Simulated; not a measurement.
# The self-interstitial Mg_i (6-fold void) in MgSc2S4 (Fd-3m) at charge +1, part 2 of 2

How does the lattice of MgSc2S4 (Fd-3m) respond to Mg_i (6-fold void) at charge +1, and which states lie at the filling edge? The model is a cell of 56 host atoms with 1 Mg put in.

Plane-wave PAW DFT, PBEsol; relaxation and single points of a defect supercell at fixed charge in a uniform background.

So far: Set-up; Geometry, PBEsol.

## (3) Levels and charges at this geometry

Level of this step: plane-wave PAW DFT, PBEsol; single point of a charged defect supercell on the structure relaxed with PBEsol.

Defect states can disperse in a cell of this size, so the energy is taken again at a 2×2×2 shifted mesh, on the relaxed structure. This run also reports how far each state near the gap is spread, and the spin density at the nuclei.

The sampling is now a 2×2×2 shifted mesh.

Contents of qp1_M1.point/input.yaml:

```yaml
crystal:
  checkpoint: "../qp1_M1.relax.run"
  host: checkpoint
total_charge: 1
basis:
  ecutwfc: 420
  xc_grid: 2
hamiltonian:
  xc: pbesol
kpoints:
  mp_grid: { grid: [2, 2, 2], shift: [0.5, 0.5, 0.5] }
magnetization:
  spin_polarized: true
  initial_magnetization: 1
  spin_locking: { lock_magnetization: hard }
scf:
  occupations: { method: fermi_dirac, width: 0.01 }
  max_iter: 60
output:
  forces: true
  eigenvalues: true
  charged_corrections:
    epsilon: 6.61
    static_epsilon: 15.67
    defect_position: [0.25, 0.25, 0.007651]
  eigenstates: { localisation: true }
  populations: true
  efg: {}
checkpoint:
  read: "../qp1_M1.relax.run"
  write: "../qp1_M1.point.run"
  compress: false
  write_wavefunctions: false
  write_every: 100000
```

Run with:

```sh
$ dft run input.yaml --threads 4 --pin off --max-ram 14131MiB --backend cpu --events-out ev --progress --plain --runs-dir out
```

Numbers of over 12 decimals in the logs are rounded to 6 here.

Log:

```text
[...]
crystal.checkpoint: the structure is that of <dir>, a `relax` run, at its step 7: its result, under pbesol at a charge of 1 e; 57 atoms read, 0 with a starting moment; crystal.structure_sha256 for this input is
[...]
Crystal: 57 atoms, lattice volume = 1184.527 Å³
Basis set: ecut = 420 eV, 23031 PW (Γ), exchange–correlation on 144×144×144 points (8 copies of the dense FFT grid, shifted against one another)
Bands: 286, of which v1, the nominal top of the filled ones, is band 229 counted from 1 (228 counted from 0)
Symmetry: 1 space group operations
[...]
k-points: 4 of 8 (time reversal used)
[...]
Starting moments: Σ|m| = 1 μB on 57 of 57 sites; this step starts from the density that it was given
[...]
SCF iter   8: F=-79415.568604 eV  HF=-79415.568604 eV  |F-HF|=1.79e-9  |Δ(HF+E_count)|=   1.48e-8  Δρ=5.30e-7 (↑5.30e-7 ↓3.86e-7)  dr2=1.62e-8  dr2_m=3.53e-10  M=1.000 μB ∫|m|=1.078 μB  ethr=2.19e-11  ⟨swp⟩=3.0  Hψ=5550  notcnv=0
SCF 1 converged in 8 iterations: F = -79415.568604 eV  dr2 = 1.62e-8
[...]
SCF converged after 8 iterations
Stability checked in part: among states of this total moment the steps that led to this state did not find it unstable. No probe was made; neither looks for a lower state of another moment (fixed_total_moment; see scf.lower_state_search)
Magnetization: 1.0000 μB (229.0000 up, 228.0000 down)
Absolute magnetization: 1.0782 μB (∫|ρ↑−ρ↓|, with the PAW one-centre terms)
[...]
Per-site moments (μB) at R_I (Å): [(0.00643561, 0.995344), (0.00634489, 0.994881), (0.0063345, 0.994801), [... 54 left out ...]
Free energy (F): -79415.568604 eV
[...]
Internal energy: -79415.566219 eV  (E = F + TS)
E sigma→0 (E₀):  -79415.567411 eV
Entropy (-TS):   -0.002385 eV (-0.042 meV/atom)
Fermi energy:    7.960233 (↑ 7.964680, ↓ 6.964704) eV
[...]
--- Forces (eV/Å), atoms counted from 1 ---
  atom   1  Mg    -0.00514375    -0.00209764    -0.01499766
  atom   2  Mg     0.00277097     0.00281652    -0.00317043
  [... 1 atom left out ...]
  atom   4  Mg     0.00103726     0.00183974    -0.01053056
  atom   5  Mg     0.00445898     0.00289433    -0.00818905
  [... 11 atoms left out ...]
  atom  17  Sc    -0.01577546     0.01894153     0.00425963
  [... 3 atoms left out ...]
  atom  21  Sc     0.01691267    -0.01807009     0.00227748
  [... 3 atoms left out ...]
  atom  25  S     -0.00817852    -0.00427848     0.02307375
  [... 3 atoms left out ...]
  atom  29  S      0.01539271     0.01570216    -0.04881472
  [... 19 atoms left out ...]
  atom  49  S     -0.01627125    -0.01495478     0.00598028
  [... 3 atoms left out ...]
  atom  53  S     -0.00396590    -0.00880805     0.02216892
  [... 3 atoms left out ...]
  atom  57  Mg     0.00148883     0.00132097    -0.01649572
  max |Σ_I F_I| component: 3.27e-5 eV/Å
--- PAW observables at the nuclei: V_zz in 10²¹ V/m², potentials from the cell's mean, atoms counted from 1 ---
  atom   1  Mg V_zz =    +0.384838   η = 0.5597   by run symmetry: allowed
            electrostatic potential = -1100.797977 V   contact ρ = 7763.519481 e/Å³   contact ρ_s (e/Å³): all electrons +0.297511, valence +0.294299
  [... 4 lines on atoms farther from the defect left out ...]
  atom   4  Mg V_zz =    +0.340498   η = 0.5297   by run symmetry: allowed
[...]
atom   5  Mg V_zz =    -2.617138   η = 0.3563   by run symmetry: allowed
[...]
atom  17  Sc V_zz =    +2.586773   η = 0.3385   by run symmetry: allowed
[...]
atom  21  Sc V_zz =    +2.579986   η = 0.3406   by run symmetry: allowed
[...]
atom  25  S  V_zz =    -3.965199   η = 0.6861   by run symmetry: allowed
[...]
atom  29  S  V_zz =    +0.656697   η = 0.8851   by run symmetry: allowed
[...]
atom  49  S  V_zz =    -0.597499   η = 0.9102   by run symmetry: allowed
[...]
atom  53  S  V_zz =    -3.965921   η = 0.6855   by run symmetry: allowed
[...]
atom  57  Mg V_zz =    +1.902165   η = 0.8173   by run symmetry: allowed
[...]
--- Charged-cell corrections in eV (Makov–Payne, q = +1.000 e, ε = 6.610 of the electrons, 15.670 with the ions) ---
[...]
E_corr1          = +0.292086  (monopole, q²α_M/2εL)
  F Makov-Payne    = n/a  (the rows are of the electrons' constant alone; dft place-levels tells what screens the charge)
[...]
--- Band table (eV; the first three rows and the last of 8) ---
[...]
[... further k-points left out ...]
--- Löwdin populations: 57 sites ---
  site symbol       q [e]    m [muB]
     0     Mg      8.5712     0.0157
     1     Mg      8.5636     0.0139
  [... 1 atom left out ...]
     3     Mg      8.5703     0.0154
     4     Mg      8.5822     0.0176
  [... 11 atoms left out ...]
    16     Sc     10.2315     0.0852
  [... 3 atoms left out ...]
    20     Sc     10.2314     0.0853
  [... 3 atoms left out ...]
    24      S      6.8298    -0.0020
  [... 3 atoms left out ...]
    28      S      6.8259    -0.0010
  [... 19 atoms left out ...]
    48      S      6.8255    -0.0011
  [... 3 atoms left out ...]
    52      S      6.8301    -0.0020
  [... 3 atoms left out ...]
    56     Mg      8.5705     0.0009
  spilling = 0.005197 (of n_electrons = 457.000000)
```

Elapsed: 3.8 min, on 4 threads of Arm Neoverse V1, shared host; peak memory 6.3 GiB; 14 min of CPU time.

In the SCF lines HF is the Harris–Foulkes energy and dr2 the Hartree energy of the density residual, in eV; the loop may stop once dr2 is under the threshold and the program's other checks hold. Hψ counts applications of the Hamiltonian.

Under PBEsol at a 2×2×2 shifted mesh the largest force component on this structure is 0.05 eV/Å.

From eigenstates.tsv, first k-point; energies on the run's zero. The participation number counts the atoms that a state is spread over, of 57; bands count from 0.

```
spin  band  energy (eV)  occupation  participation  largest share on  share
down   222        5.421        1.00           22.6               S40   0.09
down   223        5.547        1.00           31.8               S41   0.07
down   224        5.548        1.00           30.7               S52   0.08
down   225        5.650        1.00           30.6               S30   0.07
down   226        5.901        1.00           29.9               S44   0.07
down   227        5.922        1.00           31.4               S44   0.07
down   228        7.995        0.00           37.2              Sc17   0.05
down   229        8.065        0.00           26.8              Sc24   0.07
down   230        8.087        0.00           25.2              Sc13   0.10
down   231        8.213        0.00           25.9              Sc21   0.09
down   232        8.255        0.00           30.6              Sc17   0.05
  up   223        5.542        1.00           31.8               S41   0.07
  up   224        5.543        1.00           30.7               S52   0.08
  up   225        5.645        1.00           30.6               S30   0.07
  up   226        5.897        1.00           29.8               S44   0.07
  up   227        5.918        1.00           31.3               S44   0.07
  up   228        7.927        0.98           35.8              Sc21   0.05
  up   229        8.037        0.00           26.4              Sc24   0.08
  up   230        8.061        0.00           23.4              Sc13   0.11
  up   231        8.166        0.00           25.0              Sc21   0.10
  up   232        8.218        0.00           31.0              Sc17   0.06
  up   233        8.287        0.00           31.1              Sc13   0.07
```

Under PBEsol at the first k-point of a 2×2×2 shifted mesh, the highest filled state is spin up, spread over 36 of 57 atoms, and the lowest empty one, 0.07 eV above it, is spin down, spread over 37 of 57 atoms.

Valence electrons by atom (Löwdin), nearest atoms first, with the excess over far atoms of the same element, which can also hold differences between inequivalent host sites (the log counts sites from 0):

```
atom  distance from the centre (Å)  electrons  excess
Mg57                          0.20      8.571   0.007
 S29                          2.25      6.826   0.138
 S49                          2.27      6.825   0.138
 S25                          2.40      6.830   0.142
 S53                          2.40      6.830   0.142
Sc17                          2.73     10.231   0.049
Sc21                          2.73     10.231   0.049
 Mg5                          3.01      8.582   0.018
```

The largest moments in the atoms' spheres: Sc21 0.05, Sc17 0.05, Sc9 0.04, Sc13 0.04, Sc10 0.03, Sc11 0.03 μB.

Isotropic hyperfine couplings from the contact spin densities (Fermi contact term with core polarisation, no dipolar part), the largest:

```
atom  isotope  distance from the centre (Å)  contact spin density (e/Å³)  A (MHz)
Sc21     45Sc                          2.73                       0.0795     12.8
Sc17     45Sc                          2.73                       0.0793     12.8
 Mg6     25Mg                          5.96                        0.314    -12.7
 Mg7     25Mg                          5.96                        0.313    -12.7
 Mg5     25Mg                          3.01                        0.309    -12.5
 Mg1     25Mg                          3.75                        0.298    -12.1
 Mg2     25Mg                          6.43                        0.297    -12.0
 Mg3     25Mg                          6.43                        0.296    -12.0
 Mg4     25Mg                          3.75                        0.293    -11.9
 Mg8     25Mg                          7.90                        0.266    -10.8
```

From the caveats of place-levels on the PBEsol run of this state at a 2×2×2 shifted mesh, each cut to its opening words:

- charge +1 (1 μB): it parts from the run at its places by a charge that spreads by about 4.4 Å along one vector (1.8 Å or more is wide), by its potential at epsilon 6.61, taken [...]
- charge +1 (1 μB): a band-filling correction moves a carrier to the host's band edge, which changes its energy by -0.060 eV
- charge +1 (1 μB): its displacements don't fall off away from the defect: farther atoms stand 0.077 Å off the host's places

## (4) What came out

```yaml
charge: +1
total_moment: 1.00 μB, locked in the input
energy_gained_in_the_first_finished_relaxation_of_this_state_as_set_up: 2.96 eV, from the start as set up
largest_displacement_from_the_places_given_at_the_start: 0.45 Å
neighbours_of_mg57: S 2.30, S 2.30, S 2.39, S 2.40, Mg 2.81, Sc 2.86, Sc 2.86 Å
highest_filled_state_at_the_first_k_point: spin up, spread over 36 of 57 atoms
lowest_empty_state_at_the_first_k_point: 0.07 eV above it, spin down, spread over 37 of 57 atoms
```

What this shows: At charge +1 the cell relaxes by 2.96 eV from its start (a figure that depends in part on that start) in its first finished relaxation; after the last one (PBEsol) atoms stand up to 0.45 Å from the places given at the start; at the first k-point the highest filled state is spread over 36 of 57 atoms and the lowest empty one lies 0.07 eV above it. place-levels (PBEsol) holds charge +1 at 1 μB, and puts (+2/+1) at 1.48 eV (with band filling) (no change of the lowest state) and (+1/0) at 1.46 eV (with band filling) (no change of the lowest state) above the valence top, with a gap of 1.46 eV. The energy fell by 2.962 eV from the randomly displaced start; against the sites as typed, Mg5 ends farthest off, by 0.45 Å, once the mean shift is taken out. Against a neutral run at the same places, place-levels reads the difference in charge as wide (4.38 Å where it is widest against the cell, wide from 1.83 Å); the carrier so read can be that of either run. Under PBEsol at a 2×2×2 shifted mesh, the place-levels run that reads this state adds a band-filling term of -0.06 eV, which it does where it finds carriers beyond a band edge of the host. Under PBEsol the spin or a carrier reads as spread out; as far as it is, those hyperfine couplings shrink as the cell grows and aren't those of a centre alone. What this leaves open: PBEsol makes the gap too small and tends to spread out bound carriers.

[Logs are printed without paths, hosts, clocks, repeated set-up lines and the standing remarks that a program may print on its own settings, such as how far it seeks lower states.]

[Hosts, paths, dates, database ids (printed as entryN), source tags and the programs' standing remarks are cut or masked in the printed files.]

[A defect's name tells the site on which it was built; relaxed atoms can leave that site.]

[For some hosts the program warned that the k-mesh of the response run may be too coarse for force constants and the static dielectric constant; such warnings are not shown here.]
